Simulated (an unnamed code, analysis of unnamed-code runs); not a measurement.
# V_N (0) in a 96-atom cell of AlN (P6_3mc), part 3 of 3

One charge state (0) of a vacancy in AlN (P6_3mc), run in a cell of 96 host atoms with 1 N taken out.

unnamed code; plane-wave PAW DFT, LDA; relaxation and single points of a defect supercell.

So far. Step 3 (Levels and charges at this geometry): Under LDA at the zone centre alone, the highest filled state is spin up, spread over 11 of 95 atoms, and the lowest empty one, 0.53 eV above it, is spin down, spread over 12 of 95 atoms.

**4. One more run at this charge**

Level of this step: plane-wave PAW DFT, LDA; relaxation of a defect supercell at fixed charge, one choice changed (unnamed code).

The first relaxation is repeated from another random start, with a change in its input.

q0_M1.try0/input.yaml

```yaml
crystal:
  lattice:
    - [9.26631342, 5.34990855, 0.0]
    - [-9.26631342, 5.34990855, 0.0]
    - [0.0, 0.0, 9.8865429]
  atoms:
    - { symbol: Al, position: [0.0, 0.16666667, 0.24850377] }
    - { symbol: Al, position: [0.16666667, 0.0, 0.24850377] }
    - { symbol: Al, position: [0.33333333, 0.33333333, 0.24850377] }
    - { symbol: Al, position: [0.0, 0.33333333, 0.49850377] }
    - { symbol: Al, position: [0.16666667, 0.16666667, 0.49850377] }
    - { symbol: Al, position: [0.33333333, 0.0, 0.49850377] }
    - { symbol: "N", position: [0.0, 0.33333333, 0.18949623] }
    - { symbol: "N", position: [0.16666667, 0.16666667, 0.18949623] }
    - { symbol: "N", position: [0.33333333, 0.0, 0.18949623] }
    - { symbol: "N", position: [0.0, 0.16666667, 0.43949623] }
    - { symbol: "N", position: [0.16666667, 0.0, 0.43949623] }
    - { symbol: "N", position: [0.33333333, 0.33333333, 0.43949623] }
    - { symbol: Al, position: [0.0, 0.16666667, 0.74850377] }
    - { symbol: Al, position: [0.16666667, 0.0, 0.74850377] }
    - { symbol: Al, position: [0.33333333, 0.33333333, 0.74850377] }
    - { symbol: Al, position: [0.0, 0.33333333, 0.99850377] }
    - { symbol: Al, position: [0.16666667, 0.16666667, 0.99850377] }
    - { symbol: Al, position: [0.33333333, 0.0, 0.99850377] }
    - { symbol: "N", position: [0.0, 0.33333333, 0.68949623] }
    - { symbol: "N", position: [0.16666667, 0.16666667, 0.68949623] }
    - { symbol: "N", position: [0.33333333, 0.0, 0.68949623] }
    - { symbol: "N", position: [0.0, 0.16666667, 0.93949623] }
    - { symbol: "N", position: [0.16666667, 0.0, 0.93949623] }
    - { symbol: "N", position: [0.33333333, 0.33333333, 0.93949623] }
    - { symbol: Al, position: [0.0, 0.66666667, 0.24850377] }
    - { symbol: Al, position: [0.16666667, 0.5, 0.24850377] }
    - { symbol: Al, position: [0.33333333, 0.83333333, 0.24850377] }
    - { symbol: Al, position: [0.0, 0.83333333, 0.49850377] }
    - { symbol: Al, position: [0.16666667, 0.66666667, 0.49850377] }
    - { symbol: Al, position: [0.33333333, 0.5, 0.49850377] }
    - { symbol: "N", position: [0.0, 0.83333333, 0.18949623] }
    - { symbol: "N", position: [0.16666667, 0.66666667, 0.18949623] }
    - { symbol: "N", position: [0.33333333, 0.5, 0.18949623] }
    - { symbol: "N", position: [0.0, 0.66666667, 0.43949623] }
    - { symbol: "N", position: [0.16666667, 0.5, 0.43949623] }
    - { symbol: "N", position: [0.33333333, 0.83333333, 0.43949623] }
    - { symbol: Al, position: [0.0, 0.66666667, 0.74850377] }
    - { symbol: Al, position: [0.16666667, 0.5, 0.74850377] }
    - { symbol: Al, position: [0.33333333, 0.83333333, 0.74850377] }
    - { symbol: Al, position: [0.0, 0.83333333, 0.99850377] }
    - { symbol: Al, position: [0.16666667, 0.66666667, 0.99850377] }
    - { symbol: Al, position: [0.33333333, 0.5, 0.99850377] }
    - { symbol: "N", position: [0.0, 0.83333333, 0.68949623] }
    - { symbol: "N", position: [0.16666667, 0.66666667, 0.68949623] }
    - { symbol: "N", position: [0.33333333, 0.5, 0.68949623] }
    - { symbol: "N", position: [0.0, 0.66666667, 0.93949623] }
    - { symbol: "N", position: [0.16666667, 0.5, 0.93949623] }
    - { symbol: "N", position: [0.33333333, 0.83333333, 0.93949623] }
    - { symbol: Al, position: [0.5, 0.16666667, 0.24850377] }
    - { symbol: Al, position: [0.66666667, 0.0, 0.24850377] }
    - { symbol: Al, position: [0.83333333, 0.33333333, 0.24850377] }
    - { symbol: Al, position: [0.5, 0.33333333, 0.49850377] }
    - { symbol: Al, position: [0.66666667, 0.16666667, 0.49850377] }
    - { symbol: Al, position: [0.83333333, 0.0, 0.49850377] }
    - { symbol: "N", position: [0.5, 0.33333333, 0.18949623] }
    - { symbol: "N", position: [0.66666667, 0.16666667, 0.18949623] }
    - { symbol: "N", position: [0.83333333, 0.0, 0.18949623] }
    - { symbol: "N", position: [0.5, 0.16666667, 0.43949623] }
    - { symbol: "N", position: [0.66666667, 0.0, 0.43949623] }
    - { symbol: "N", position: [0.83333333, 0.33333333, 0.43949623] }
    - { symbol: Al, position: [0.5, 0.16666667, 0.74850377] }
    - { symbol: Al, position: [0.66666667, 0.0, 0.74850377] }
    - { symbol: Al, position: [0.83333333, 0.33333333, 0.74850377] }
    - { symbol: Al, position: [0.5, 0.33333333, 0.99850377] }
    - { symbol: Al, position: [0.66666667, 0.16666667, 0.99850377] }
    - { symbol: Al, position: [0.83333333, 0.0, 0.99850377] }
    - { symbol: "N", position: [0.5, 0.33333333, 0.68949623] }
    - { symbol: "N", position: [0.66666667, 0.16666667, 0.68949623] }
    - { symbol: "N", position: [0.83333333, 0.0, 0.68949623] }
    - { symbol: "N", position: [0.5, 0.16666667, 0.93949623] }
    - { symbol: "N", position: [0.66666667, 0.0, 0.93949623] }
    - { symbol: "N", position: [0.83333333, 0.33333333, 0.93949623] }
    - { symbol: Al, position: [0.5, 0.66666667, 0.24850377] }
    - { symbol: Al, position: [0.66666667, 0.5, 0.24850377] }
    - { symbol: Al, position: [0.83333333, 0.83333333, 0.24850377] }
    - { symbol: Al, position: [0.5, 0.83333333, 0.49850377] }
    - { symbol: Al, position: [0.66666667, 0.66666667, 0.49850377] }
    - { symbol: Al, position: [0.83333333, 0.5, 0.49850377] }
    - { symbol: "N", position: [0.5, 0.83333333, 0.18949623] }
    - { symbol: "N", position: [0.66666667, 0.66666667, 0.18949623] }
    - { symbol: "N", position: [0.83333333, 0.5, 0.18949623] }
    - { symbol: "N", position: [0.66666667, 0.5, 0.43949623] }
    - { symbol: "N", position: [0.83333333, 0.83333333, 0.43949623] }
    - { symbol: Al, position: [0.5, 0.66666667, 0.74850377] }
    - { symbol: Al, position: [0.66666667, 0.5, 0.74850377] }
    - { symbol: Al, position: [0.83333333, 0.83333333, 0.74850377] }
    - { symbol: Al, position: [0.5, 0.83333333, 0.99850377] }
    - { symbol: Al, position: [0.66666667, 0.66666667, 0.99850377] }
    - { symbol: Al, position: [0.83333333, 0.5, 0.99850377] }
    - { symbol: "N", position: [0.5, 0.83333333, 0.68949623] }
    - { symbol: "N", position: [0.66666667, 0.66666667, 0.68949623] }
    - { symbol: "N", position: [0.83333333, 0.5, 0.68949623] }
    - { symbol: "N", position: [0.5, 0.66666667, 0.93949623] }
    - { symbol: "N", position: [0.66666667, 0.5, 0.93949623] }
    - { symbol: "N", position: [0.83333333, 0.83333333, 0.93949623] }
  host:
    repeats: [2, 2, 2]
    atoms:
      - { symbol: Al, position: [0.0, 0.33333333, 0.49700755] }
      - { symbol: Al, position: [0.33333333, 0.0, 0.49700755] }
      # ... 10 more atoms of the perfect host
basis:
  ecutwfc: 420
  xc_grid: 2
hamiltonian:
  xc: lda
kpoints:
  mp_grid: { grid: [1, 1, 1] }
magnetization:
  spin_polarized: true
  initial_magnetization: 3
  spin_locking: { lock_magnetization: hard }
scf:
  occupations: { method: fermi_dirac, width: 0.01 }
  max_iter: 80
output:
  forces: true
  charged_corrections:
    epsilon: [4.5, 4.5, 4.73]
    static_epsilon: [8.21, 8.21, 9.77]
    defect_position: [0.5, 0.666667, 0.439496]
relax:
  f_tol: 0.01
  max_steps: 40
  random_displacement: { amplitude: 0.05, seed: 5086 }
```

Run with:

```console
dft run input.yaml --threads 4 --pin off --max-ram 14131MiB --backend cpu --events-out ev --progress --plain --runs-dir out
```

Numbers of over 12 decimals in the logs are rounded to 6 here.

The log of the run:

```text
[...]
Crystal: 95 atoms, lattice volume = 980.230 Å³
Basis set: ecut = 420 eV, 19239 PW (Γ), exchange–correlation on 144×144×144 points (8 copies of the dense FFT grid, shifted against one another)
Bands: 286, of which v1, the nominal top of the filled ones, is band 190 counted from 1 (189 counted from 0)
Symmetry: 1 space group operations
k-points: 1
[...]
Starting moments: Σ|m| = 3 μB on 95 of 95 sites
[...]
SCF iter   1: F=—  HF=-42397.587297 eV  |F-HF|=—  |Δ(HF+E_count)|=         —  Δρ=6.92e-2 (↑6.79e-2 ↓6.92e-2)  dr2=2.22e2  dr2_m=3.33e-1  M=3.000 μB ∫|m|=3.024 μB  β_m=0.30  ethr=3.10e-3  ⟨swp⟩=6.0  Hψ=2534  notcnv=0  defer=32
[...]
SCF iter  13: F=-42326.502792 eV  HF=-42326.502792 eV  |F-HF|=3.82e-8  |Δ(HF+E_count)|=   2.75e-8  Δρ=1.89e-6 (↑1.89e-6 ↓4.80e-7)  dr2=6.95e-8  dr2_m=7.55e-9  M=3.000 μB ∫|m|=3.024 μB  ethr=1.18e-10  ⟨swp⟩=2.0  Hψ=944  notcnv=0
SCF 1 converged in 13 iterations: F = -42326.502792 eV  dr2 = 6.95e-8
[...]
relax step   1: F+E_penalty+E_count = -42326.50279152 eV  Δ(F+E_penalty+E_count) = +0.000e0 eV  max|allowed force component| = 1.921e0 eV/Å  Δτ_max = 0.0000 Å  (13 SCF iters, dr2 threshold 2.50e-6 eV, accepted)
[...]
relax step   2: F+E_penalty+E_count = -42328.36406845 eV  Δ(F+E_penalty+E_count) = -1.861e0 eV  max|allowed force component| = 1.243e0 eV/Å  Δτ_max = 0.1048 Å  (6 SCF iters, dr2 threshold 1.00e-4 eV, accepted)
[...]
relax step   5: F+E_penalty+E_count = -42329.37620131 eV  Δ(F+E_penalty+E_count) = -5.171e-2 eV  max|allowed force component| = 1.587e-1 eV/Å  Δτ_max = 0.0758 Å  (8 SCF iters, accepted)
[...]
relax step  10: F+E_penalty+E_count = -42329.38353836 eV  Δ(F+E_penalty+E_count) = +3.444e-3 eV  max|allowed force component| = 1.088e-1 eV/Å  Δτ_max = 0.0229 Å  (6 SCF iters, dr2 threshold 2.19e-6 eV, rejected (line search))
[...]
relax step  15: F+E_penalty+E_count = -42329.38879704 eV  Δ(F+E_penalty+E_count) = -2.570e-5 eV  max|allowed force component| = 1.831e-3 eV/Å  Δτ_max = 0.0009 Å  (4 SCF iters, accepted)
NSCF: frozen V_eff on 1 k-points
[...]
SCF converged after 4 iterations
Magnetization: 3.0000 μB (191.0000 up, 188.0000 down)
Absolute magnetization: 3.0328 μB (∫|ρ↑−ρ↓|, with the PAW one-centre terms)
[...]
Per-site moments (μB) at R_I (Å): [(4.368089810887662e-6, 0.773039), (0.000164418, 0.773302), (-0.000153777, 0.772196), [... 92 left out ...]
Free energy (F): -42329.388797 eV
[...]
Internal energy: -42329.388797 eV  (E = F + TS)
E sigma→0 (E₀):  -42329.388797 eV
Fermi energy:    9.208317 (↑ 10.881238, ↓ 7.468279) eV
[...]
--- Forces (eV/Å), atoms counted from 1 ---
  atom   1  Al    -0.00027010     0.00040192     0.00033336
  atom   2  Al     0.00016463    -0.00000142     0.00049460
  [... 27 atoms left out ...]
  atom  30  Al    -0.00042951     0.00050971    -0.00144931
  [... 2 atoms left out ...]
  atom  33  N      0.00112565    -0.00053949    -0.00158964
  [... 11 atoms left out ...]
  atom  45  N     -0.00078775     0.00099191    -0.00069164
  [... 27 atoms left out ...]
  atom  73  Al    -0.00121880    -0.00139652     0.00170497
  [... 2 atoms left out ...]
  atom  76  Al     0.00047435     0.00010906    -0.00075068
  atom  77  Al    -0.00066011     0.00060791     0.00061491
  [... 1 atom left out ...]
  atom  79  N      0.00073766     0.00116194    -0.00089873
  atom  80  N     -0.00131979    -0.00053468     0.00183087
  [... 9 atoms left out ...]
  atom  90  N     -0.00004487    -0.00125442    -0.00080473
  atom  91  N      0.00106960     0.00012423     0.00031076
  [... 4 atoms left out ...]
  max |Σ_I F_I| component: 1.90e-5 eV/Å
--- Band table (eV) ---
[...]
--- Relaxed structure (15 steps of the walk, 13 accepted, 0 SCFs on fresh bases) ---
  F+E_penalty+E_count = -42329.38879704 eV   max|allowed force component| = 1.831e-3 eV/Å
  atoms:
    - { symbol: Al, position: [4.333035793124829e-5, 0.166833, 0.248577] }
    - { symbol: Al, position: [0.166153, -0.000465, 0.248409] }
    [... 27 atoms left out ...]
    - { symbol: Al, position: [0.335086, 0.490342, 0.500170] }
    [... 2 atoms left out ...]
    - { symbol: N, position: [0.330264, 0.496877, 0.182792] }
    [... 11 atoms left out ...]
    - { symbol: N, position: [0.331414, 0.498097, 0.691528] }
    [... 27 atoms left out ...]
    - { symbol: Al, position: [0.496004, 0.667307, 0.235647] }
    [... 2 atoms left out ...]
    - { symbol: Al, position: [0.512019, 0.844277, 0.500178] }
    - { symbol: Al, position: [0.661632, 0.667276, 0.506896] }
    [... 1 atom left out ...]
    - { symbol: N, position: [0.500691, 0.837739, 0.182793] }
    - { symbol: N, position: [0.665487, 0.667304, 0.187026] }
    [... 9 atoms left out ...]
    - { symbol: N, position: [0.500624, 0.836530, 0.691540] }
    - { symbol: N, position: [0.670668, 0.667308, 0.696804] }
    [... 4 atoms left out ...]
```

Run time: 4.7 min. Hardware: 4 threads of Arm Neoverse N1, shared host; peak memory 1.6 GiB.

The change under test: higher spin. Keys that steer the run, such as step limits, occupations and the start, can differ too, as the input shows.

The steps of the relaxation:

```csv
step,energy less that of the first step (eV),largest force component (eV/Å)
1,0.0000,1.9205
2,-1.8613,1.2427
3,-2.8217,0.3127
4,-2.6762,0.6367
5,-2.8734,0.1587
6,-2.8799,0.0542
7,-2.8814,0.0425
8,-2.8830,0.0390
9,-2.8842,0.0510
10,-2.8807,0.1088
11,-2.8854,0.0158
12,-2.8858,0.0281
13,-2.8859,0.0196
14,-2.8860,0.0112
15,-2.8860,0.0018
```

Relaxation steps 4, 10 were tried and not accepted.

The atoms that moved most (Å, from the sites as typed, ahead of the random displacement, the mean shift of all atoms taken out):

```csv
atom,dx,dy,dz,length
Al73,-0.041,-0.024,-0.123,0.132
Al30,0.107,-0.048,0.020,0.119
Al76,0.012,0.117,0.021,0.119
Al77,-0.051,-0.030,0.087,0.105
N12,0.045,-0.079,-0.019,0.093
N59,-0.046,0.079,-0.019,0.093
N91,0.033,0.019,0.076,0.085
N79,-0.033,0.021,-0.062,0.074
```

With the change (higher spin) the relaxation ends 3.278 eV above the first.

From the caveats of place-levels on the LDA run of this state at the zone centre alone, each cut to its opening words:

- charge 0 (1 μB): its only k-point is the zone centre, where a defect's energies can be off by tenths of an eV or more
- charge 0 (1 μB): its displacements don't fall off away from the defect: farther atoms stand 0.014 Å off the host's places

The relaxation ends 30 meV an atom lower than the displaced start, with a largest force component of 0.0018 eV/Å.

**5. Outcome**

```
charge                                                                 : 0
total moment                                                           : 1.00 μB, locked in the input
energy gained in the first finished relaxation of this state as set up : 2.64 eV, from the randomly displaced start
largest displacement from the ideal sites                              : 0.11 Å
atoms nearest to the centre                                            : Al 1.83, Al 1.85, Al 1.85, Al 1.90, N 2.97, N 3.01, N 3.01, N 3.02, N 3.02, Al 3.04 Å
highest filled state at the first k-point                              : spin up, spread over 11 of 95 atoms
lowest empty state at the first k-point                                : 0.53 eV above it, spin down, spread over 12 of 95 atoms
largest contact hyperfine coupling                                     : 212 MHz (27Al, Al73)
```

At charge 0 the cell relaxes by 2.64 eV from its start (a figure that depends in part on that start) in its first finished relaxation; after the last one (LDA) atoms stand up to 0.11 Å from the ideal sites; at the first k-point the highest filled state is spread over 11 of 95 atoms and the lowest empty one lies 0.53 eV above it. place-levels (LDA) holds charge 0 at 1 μB, and puts (+1/0) at 3.50 eV above the valence top, with a gap of 4.42 eV. The energy fell by 2.644 eV from the randomly displaced start; against the sites as typed, Al30 ends farthest off, by 0.11 Å, once the mean shift is taken out. With the change (higher spin) the relaxation ends 3.278 eV above the first. Keep in mind: sampling at the zone centre alone can move energies of charged and open-shell states by tenths of an eV or more in cells of this size; LDA makes the gap too small and tends to spread out bound carriers.

[Logs are printed without paths, hosts, clocks, repeated set-up lines and the standing remarks that a program may print on its own settings, such as how far it seeks lower states.]

[Hosts, paths, dates, database ids (printed as entryN), source tags and the programs' standing remarks are cut or masked in the printed files.]

[A defect's name tells the site on which it was built; relaxed atoms can leave that site.]

[For some hosts the program warned that the k-mesh of the response run may be too coarse for force constants and the static dielectric constant; such warnings are not shown here.]
